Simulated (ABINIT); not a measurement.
**GaS (P6_3/mmc): G0W0 in ABINIT against the exchange cutoff**

How does the gap of GaS (P6_3/mmc) converge in the exchange cutoff?

Program: ABINIT 10.8.3. Level of theory: PBE and many-body steps on it, plane waves. Results are calculated unless marked as measured.

## 1. The structure

It takes space group P6_3/mmc (No. 194, hexagonal). The conventional cell has a = 3.585 Å, b = 3.585 Å, c = 15.500 Å, α = 90.00°, β = 90.00°, γ = 120.00°. Nearest to Ga lie 3 S at 2.34 Å and 1 Ga at 2.48 Å. Nearest to S lie 3 Ga at 2.34 Å. Farther neighbours and most contacts between anions are not listed.

As a file:

```cif
data_structure
_symmetry_space_group_name_H-M 'P 1'
_symmetry_Int_Tables_number 1
_cell_length_a 3.5850
_cell_length_b 3.5850
_cell_length_c 15.5000
_cell_angle_alpha 90.000
_cell_angle_beta 90.000
_cell_angle_gamma 120.000
_cell_volume 172.52
loop_
_atom_site_label
_atom_site_type_symbol
_atom_site_fract_x
_atom_site_fract_y
_atom_site_fract_z
_atom_site_occupancy
Ga1 Ga 0.33333 0.66667 0.17000 1
Ga2 Ga 0.66667 0.33333 0.67000 1
Ga3 Ga 0.33333 0.66667 0.33000 1
Ga4 Ga 0.66667 0.33333 0.83000 1
S5 S 0.33333 0.66667 0.60000 1
S6 S 0.66667 0.33333 0.10000 1
S7 S 0.33333 0.66667 0.90000 1
S8 S 0.66667 0.33333 0.40000 1
```

The cell and positions come from the Crystallography Open Database and are kept as given unless a step says otherwise.

## 2. Screening, 3×3×1 mesh, 137 bands, screening to 106.1 eV

This step: ABINIT 10.8.3; RPA screening on PBE, plane waves, norm-conserving pseudopotentials.

The RPA dielectric matrix is built and inverted for each q.

The input, run.abi:

```
acell 3*1.0 Angstrom
rprim 
  3.585000000019 -0.000000000004 0.000000000000
  -1.792500000006 3.104701072586 0.000000000000
  0.000000000000 0.000000000000 15.500000000000
ntypat 2
znucl 31 16
natom 8
typat 1 1 1 1 2 2 2 2
xred 
  0.333333333333 0.666666666667 0.170000000000
  0.666666666667 0.333333333333 0.670000000000
  0.333333333333 0.666666666667 0.330000000000
  0.666666666667 0.333333333333 0.830000000000
  0.333333333333 0.666666666667 0.600000000000
  0.666666666667 0.333333333333 0.100000000000
  0.333333333333 0.666666666667 0.900000000000
  0.666666666667 0.333333333333 0.400000000000
pp_dirpath "pseudos"
pseudos "Ga.upf, S.upf"
ecut 36
ngkpt 3 3 1
nshiftk 1
shiftk 0 0 0
kptopt 1
chksymbreak 0
istwfk *1
occopt 1
irdwfk 1
optdriver 3
nband 137
ecuteps 3.9
inclvkb 2
awtr 1
symchi 1
indata_prefix "in"
outdata_prefix "out"
tmpdata_prefix "tmp"
```

The run is started by

```sh
> OMP_NUM_THREADS=1 mpirun -n 8 abinit run.abi > log
```

The log of the run:

```text
.Version 10.8.3 of ABINIT. v10.8.2 released Aug 2026.

 Symmetries : space group P6_3/m m c (#194); Bravais hP (primitive hexag.)
[... echo of the input left out ...]
== DATASET  1 ==================================================================
-   mpi_nproc: 8, omp_nthreads: 1 (-1 if OMP is not activated)

--- !DatasetInfo
iteration_state: {dtset: 1, }
dimensions: {natom: 8, nkpt: 3, mband: 137, nsppol: 1, nspinor: 1, nspden: 1, mpw: 12039, }
cutoff_energies: {ecut:  36.0, pawecutdg:  -1.0, }
electrons: {nelect:   7.60000000E+01, charge:   0.00000000E+00, occopt:   1.00000000E+00, tsmear:   1.00000000E-02, }

 SCREENING: Calculation of the susceptibility and dielectric matrices

 Based on a program developped by R.W. Godby, V. Olevano, G. Onida, and L. Reining.
 Incorporated in ABINIT by V. Olevano, G.-M. Rignanese, and M. Torrent.
.Using double precision arithmetic ; gwpc =  8

[... cell and pseudopotentials left out ...]
--------------------------------------------------------------------------------

 ==== K-mesh for the wavefunctions ====
 Number of points in the irreducible wedge :     3
[... list of points left out ...]
 Together with 24 symmetry operations and time-reversal symmetry
 yields     9 points in the full Brillouin Zone.

 ==== Q-mesh for the screening function ====
 Number of points in the irreducible wedge :     3
[... list of points left out ...]
 Together with 24 symmetry operations and time-reversal symmetry
 yields     9 points in the full Brillouin Zone.

 setmesh: FFT mesh size selected  =    24x   24x  108
          total number of points  =        62208

 vcoul_init : cutoff-mode = AUXILIARY_FUNCTION
 q-points for optical limit:   1
     1)      0.000010    0.000020    0.000030

- screening: taking advantage of time-reversal symmetry
- Maximum band index for partially occupied states nbvw = 38
- Remaining bands to be divided among processors   nbcw = 99
- Number of bands treated by each node ~12

 Number of electrons calculated from density =   76.0000; Expected =   76.0000
 average of density, n =  0.065279
 r_s =    1.5407
 omega_plasma =   24.6458 [eV]

 calculating chi0 at frequencies [eV] :
  1    0.000000E+00    0.000000E+00
  2    0.000000E+00    2.464585E+01

--------------------------------------------------------------------------------
  q-point number  1        q = ( 0.000000, 0.000000, 0.000000) [r.l.u.]
--------------------------------------------------------------------------------
[... chi0 elements left out ...]
 For q-point:  0.000010 0.000020 0.000030
  dielectric constant =   9.6682
  dielectric constant without local fields =  11.0619

  Average fulfillment of the sum rule on Im[epsilon] for q-point    1 :     46.74  [%]
[... wings left out ...]
  q-point number  2        q = ( 0.333333, 0.000000, 0.000000) [r.l.u.]
--------------------------------------------------------------------------------
[... chi0 elements left out ...]
  Average fulfillment of the sum rule on Im[epsilon] for q-point    2 :     43.15  [%]

 [... 1 further q-points ...]
```

Run time: 84 s. Hardware: 8 MPI ranks of AMD EPYC 7R43, shared host; peak memory 2.8 GiB; 11 min of CPU time.

This step gave:

```yaml
eps_infinity_with_local_fields_on_this_mesh_along_the_program_s_q_direction: 9.668
the_same_without_local_fields: 11.06
plasma_frequency: 24.65 eV
plane_waves_in_the_screening_matrix: 393
```

Local fields lower ε∞ by 13 %. On a Γ-centred mesh this coarse the value itself is usually too large, while a short band sum pulls it down.

## 3. 3.6 Ha

This step: G0W0 on PBE, plane waves, norm-conserving pseudopotentials.

Changes to run.abi since step 2:

```diff
@@ -29,8 +29,15 @@
 irdwfk 1
-optdriver 3
+optdriver 4
 nband 137
+gwcalctyp 0
+ecutsigx 3.6
+symsigma 1
+nkptgw 1
+kptgw 
+  0.0000000000 0.0000000000 0.0000000000
+bdgw 
+  36 40
 ecuteps 3.9
-inclvkb 2
-awtr 1
-symchi 1
+irdscr 1
+ppmodel 1
 indata_prefix "in"
```

The log of the run:

```text
.Version 10.8.3 of ABINIT. v10.8.2 released Aug 2026.

 Symmetries : space group P6_3/m m c (#194); Bravais hP (primitive hexag.)
[... echo of the input left out ...]
== DATASET  1 ==================================================================
-   mpi_nproc: 8, omp_nthreads: 1 (-1 if OMP is not activated)

--- !DatasetInfo
iteration_state: {dtset: 1, }
dimensions: {natom: 8, nkpt: 3, mband: 137, nsppol: 1, nspinor: 1, nspden: 1, mpw: 12039, }
cutoff_energies: {ecut:  36.0, pawecutdg:  -1.0, }
electrons: {nelect:   7.60000000E+01, charge:   0.00000000E+00, occopt:   1.00000000E+00, tsmear:   1.00000000E-02, }

 SIGMA: Calculation of the GW corrections

 Based on a program developped by R.W. Godby, V. Olevano, G. Onida, and L. Reining.
 Incorporated in ABINIT by V. Olevano, G.-M. Rignanese, and M. Torrent.
.Using double precision arithmetic ; gwpc =  8

[... cell and pseudopotentials left out ...]
--------------------------------------------------------------------------------

 ==== K-mesh for the wavefunctions ====
 Number of points in the irreducible wedge :     3
[... list of points left out ...]
 Together with 24 symmetry operations and time-reversal symmetry
 yields     9 points in the full Brillouin Zone.

 ==== Q-mesh for screening function ====
 Number of points in the irreducible wedge :     3
[... list of points left out ...]
 Together with 24 symmetry operations and time-reversal symmetry
 yields     9 points in the full Brillouin Zone.

 vcoul_init : cutoff-mode = AUXILIARY_FUNCTION
 q-points for optical limit:   1
     1)      0.000010    0.000020    0.000030
 setmesh: FFT mesh size selected  =    24x   24x  108
          total number of points  =        62208

 Number of electrons calculated from density =   76.0000; Expected =   76.0000
 average of density, n =  0.065279
 r_s =    1.5407
 omega_plasma =   24.6458 [eV]

 === KS Band Gaps ===
  >>>> For spin  1
   Minimum direct gap =   1.6510 [eV], located at k-point      :   0.0000  0.0000  0.0000
   Fundamental gap    =   1.6510 [eV], Top of valence bands at :   0.0000  0.0000  0.0000
                                       Bottom of conduction at :   0.0000  0.0000  0.0000
 SIGMA fundamental parameters:
 PLASMON POLE MODEL  1
 number of plane-waves for SigmaX                  367
 number of plane-waves for SigmaC and W            367
 number of plane-waves for wavefunctions         12001
 number of bands                                   137
 number of independent spin polarizations            1
 number of spinorial components                      1
 number of k-points in IBZ                           3
 number of q-points in IBZ                           3
 number of symmetry operations                      24
 number of k-points in BZ                            9
 number of q-points in BZ                            9
 number of frequencies for dSigma/dE                 9
 frequency step for dSigma/dE [eV]                0.25
 number of omega for Sigma on real axis              0
 max omega for Sigma on real axis  [eV]           0.00
 zcut for avoiding poles [eV]                     0.10

 EPSILON^-1 parameters (SCR file):
 dimension of the eps^-1 matrix on file            393
 dimension of the eps^-1 matrix used               367
 number of plane-waves for wavefunctions         12001
 number of bands                                   137
 number of q-points in IBZ                           3
 number of frequencies                               2
 number of real frequencies                          1
 number of imag frequencies                          1

 matrix elements of self-energy operator (all in [eV])

 Perturbative Calculation

--- !SelfEnergy_ee
iteration_state: {dtset: 1, }
kpoint     : [   0.000,    0.000,    0.000, ]
spin       : 1
KS_gap     :    1.651
QP_gap     :    2.814
Delta_QP_KS:    1.163
data: !SigmaeeData |
     Band     E0 <VxcDFT>   SigX SigC(E0)      Z dSigC/dE  Sig(E)    E-E0       E
       36   2.292 -13.993 -16.739   2.828   0.776  -0.289 -13.929   0.063   2.355
       37   2.292 -13.993 -16.739   2.828   0.776  -0.289 -13.929   0.063   2.355
       38   3.710 -13.127 -15.067   1.947   0.783  -0.278 -13.122   0.005   3.714
       39   5.361 -12.227  -7.155  -3.605   0.796  -0.256 -11.059   1.168   6.529
       40   6.061 -12.630  -7.395  -3.662   0.791  -0.265 -11.387   1.243   7.305

== END DATASET(S) ==============================================================
================================================================================

 -outvars: echo values of variables after computation  --------
           etotal      0.0000000000E+00
            nband         137
             nkpt           3
          spgroup         194
 [... the other variables as echoed above ...]

 Calculation completed.
```

Wall time 13 s (8 MPI ranks); peak memory 1.8 GiB.

This step gave:

```yaml
g0w0_gap_on_the_points_computed: 2.815 eV
starting_gap_on_the_mesh: 1.651 eV
k_of_the_valence_top: 0, 0, 0
k_of_the_conduction_bottom: 0, 0, 0
z_at_the_valence_top: 0.783
z_at_the_conduction_bottom: 0.796
least_direct_g0w0_gap_on_the_computed_points: 2.815 eV
```

## 4. 7.2 Ha

Changes to run.abi since step 3:

```diff
@@ -32,3 +32,3 @@
 gwcalctyp 0
-ecutsigx 3.6
+ecutsigx 7.2
 symsigma 1
```

The log of the run:

```text
.Version 10.8.3 of ABINIT. v10.8.2 released Aug 2026.

 Symmetries : space group P6_3/m m c (#194); Bravais hP (primitive hexag.)
[... echo of the input left out ...]
== DATASET  1 ==================================================================
-   mpi_nproc: 8, omp_nthreads: 1 (-1 if OMP is not activated)

--- !DatasetInfo
iteration_state: {dtset: 1, }
dimensions: {natom: 8, nkpt: 3, mband: 137, nsppol: 1, nspinor: 1, nspden: 1, mpw: 12039, }
cutoff_energies: {ecut:  36.0, pawecutdg:  -1.0, }
electrons: {nelect:   7.60000000E+01, charge:   0.00000000E+00, occopt:   1.00000000E+00, tsmear:   1.00000000E-02, }

 SIGMA: Calculation of the GW corrections

 Based on a program developped by R.W. Godby, V. Olevano, G. Onida, and L. Reining.
 Incorporated in ABINIT by V. Olevano, G.-M. Rignanese, and M. Torrent.
.Using double precision arithmetic ; gwpc =  8

[... cell and pseudopotentials left out ...]
--------------------------------------------------------------------------------

 ==== K-mesh for the wavefunctions ====
 Number of points in the irreducible wedge :     3
[... list of points left out ...]
 Together with 24 symmetry operations and time-reversal symmetry
 yields     9 points in the full Brillouin Zone.

 ==== Q-mesh for screening function ====
 Number of points in the irreducible wedge :     3
[... list of points left out ...]
 Together with 24 symmetry operations and time-reversal symmetry
 yields     9 points in the full Brillouin Zone.

 vcoul_init : cutoff-mode = AUXILIARY_FUNCTION
 q-points for optical limit:   1
     1)      0.000010    0.000020    0.000030
 setmesh: FFT mesh size selected  =    24x   24x  120
          total number of points  =        69120

 Number of electrons calculated from density =   76.0000; Expected =   76.0000
[...]
number of q-points in IBZ                           3
 number of symmetry operations                      24
 number of k-points in BZ                            9
 number of q-points in BZ                            9
 number of frequencies for dSigma/dE                 9
 frequency step for dSigma/dE [eV]                0.25
 number of omega for Sigma on real axis              0
 max omega for Sigma on real axis  [eV]           0.00
 zcut for avoiding poles [eV]                     0.10

 EPSILON^-1 parameters (SCR file):
 dimension of the eps^-1 matrix on file            393
 dimension of the eps^-1 matrix used               393
 number of plane-waves for wavefunctions         12001
 number of bands                                   137
 number of q-points in IBZ                           3
 number of frequencies                               2
 number of real frequencies                          1
 number of imag frequencies                          1

 matrix elements of self-energy operator (all in [eV])

 Perturbative Calculation

--- !SelfEnergy_ee
iteration_state: {dtset: 1, }
kpoint     : [   0.000,    0.000,    0.000, ]
spin       : 1
KS_gap     :    1.651
QP_gap     :    2.582
Delta_QP_KS:    0.931
data: !SigmaeeData |
     Band     E0 <VxcDFT>   SigX SigC(E0)      Z dSigC/dE  Sig(E)    E-E0       E
       36   2.292 -13.993 -17.024   2.824   0.775  -0.290 -14.153  -0.160   2.132
       37   2.292 -13.993 -17.024   2.824   0.775  -0.290 -14.153  -0.160   2.132
       38   3.710 -13.127 -15.329   1.948   0.782  -0.278 -13.325  -0.198   3.511
       39   5.361 -12.227  -7.701  -3.605   0.796  -0.257 -11.494   0.733   6.093
       40   6.061 -12.630  -7.904  -3.662   0.790  -0.265 -11.789   0.841   6.902

== END DATASET(S) ==============================================================
================================================================================

 -outvars: echo values of variables after computation  --------
           etotal      0.0000000000E+00
            nband         137
             nkpt           3
          spgroup         194
 [... the other variables as echoed above ...]

 Calculation completed.
```

Run time: 14 s. Hardware: 8 MPI ranks; peak memory 1.8 GiB.

Numbers from this step:

* G0W0 gap on the points computed: 2.582 eV
* starting gap on the mesh: 1.651 eV
* k of the valence top: 0, 0, 0
* k of the conduction bottom: 0, 0, 0
* Z at the valence top: 0.782
* Z at the conduction bottom: 0.796
* least direct G0W0 gap on the computed points: 2.582 eV

(Continued in part 2 of 2.)

[Paths, hosts, dates, memory and timing lines, banners, echoed tables and standing remarks are left out of the program output.]

[Logs are printed without paths, hosts, clocks, repeated set-up lines and the standing remarks that a program may print on its own settings, such as how far it seeks lower states.]

[Runs of the session that timed out or met a known fault of the program may be left out.]

[Hosts, paths, dates, database ids (printed as entryN), source tags and the programs' standing remarks are cut or masked in the printed files.]

[G0W0 gaps are taken among the corrected bands and points alone; a level outside them can change the order at an edge.]

[Where the unnamed code stands beside ABINIT at settings called matched, ABINIT's density can come from a denser mesh and the files from another edition; pairs whose starting gaps differed by over 0.03 eV were left out, so agreement reads better than it is.]
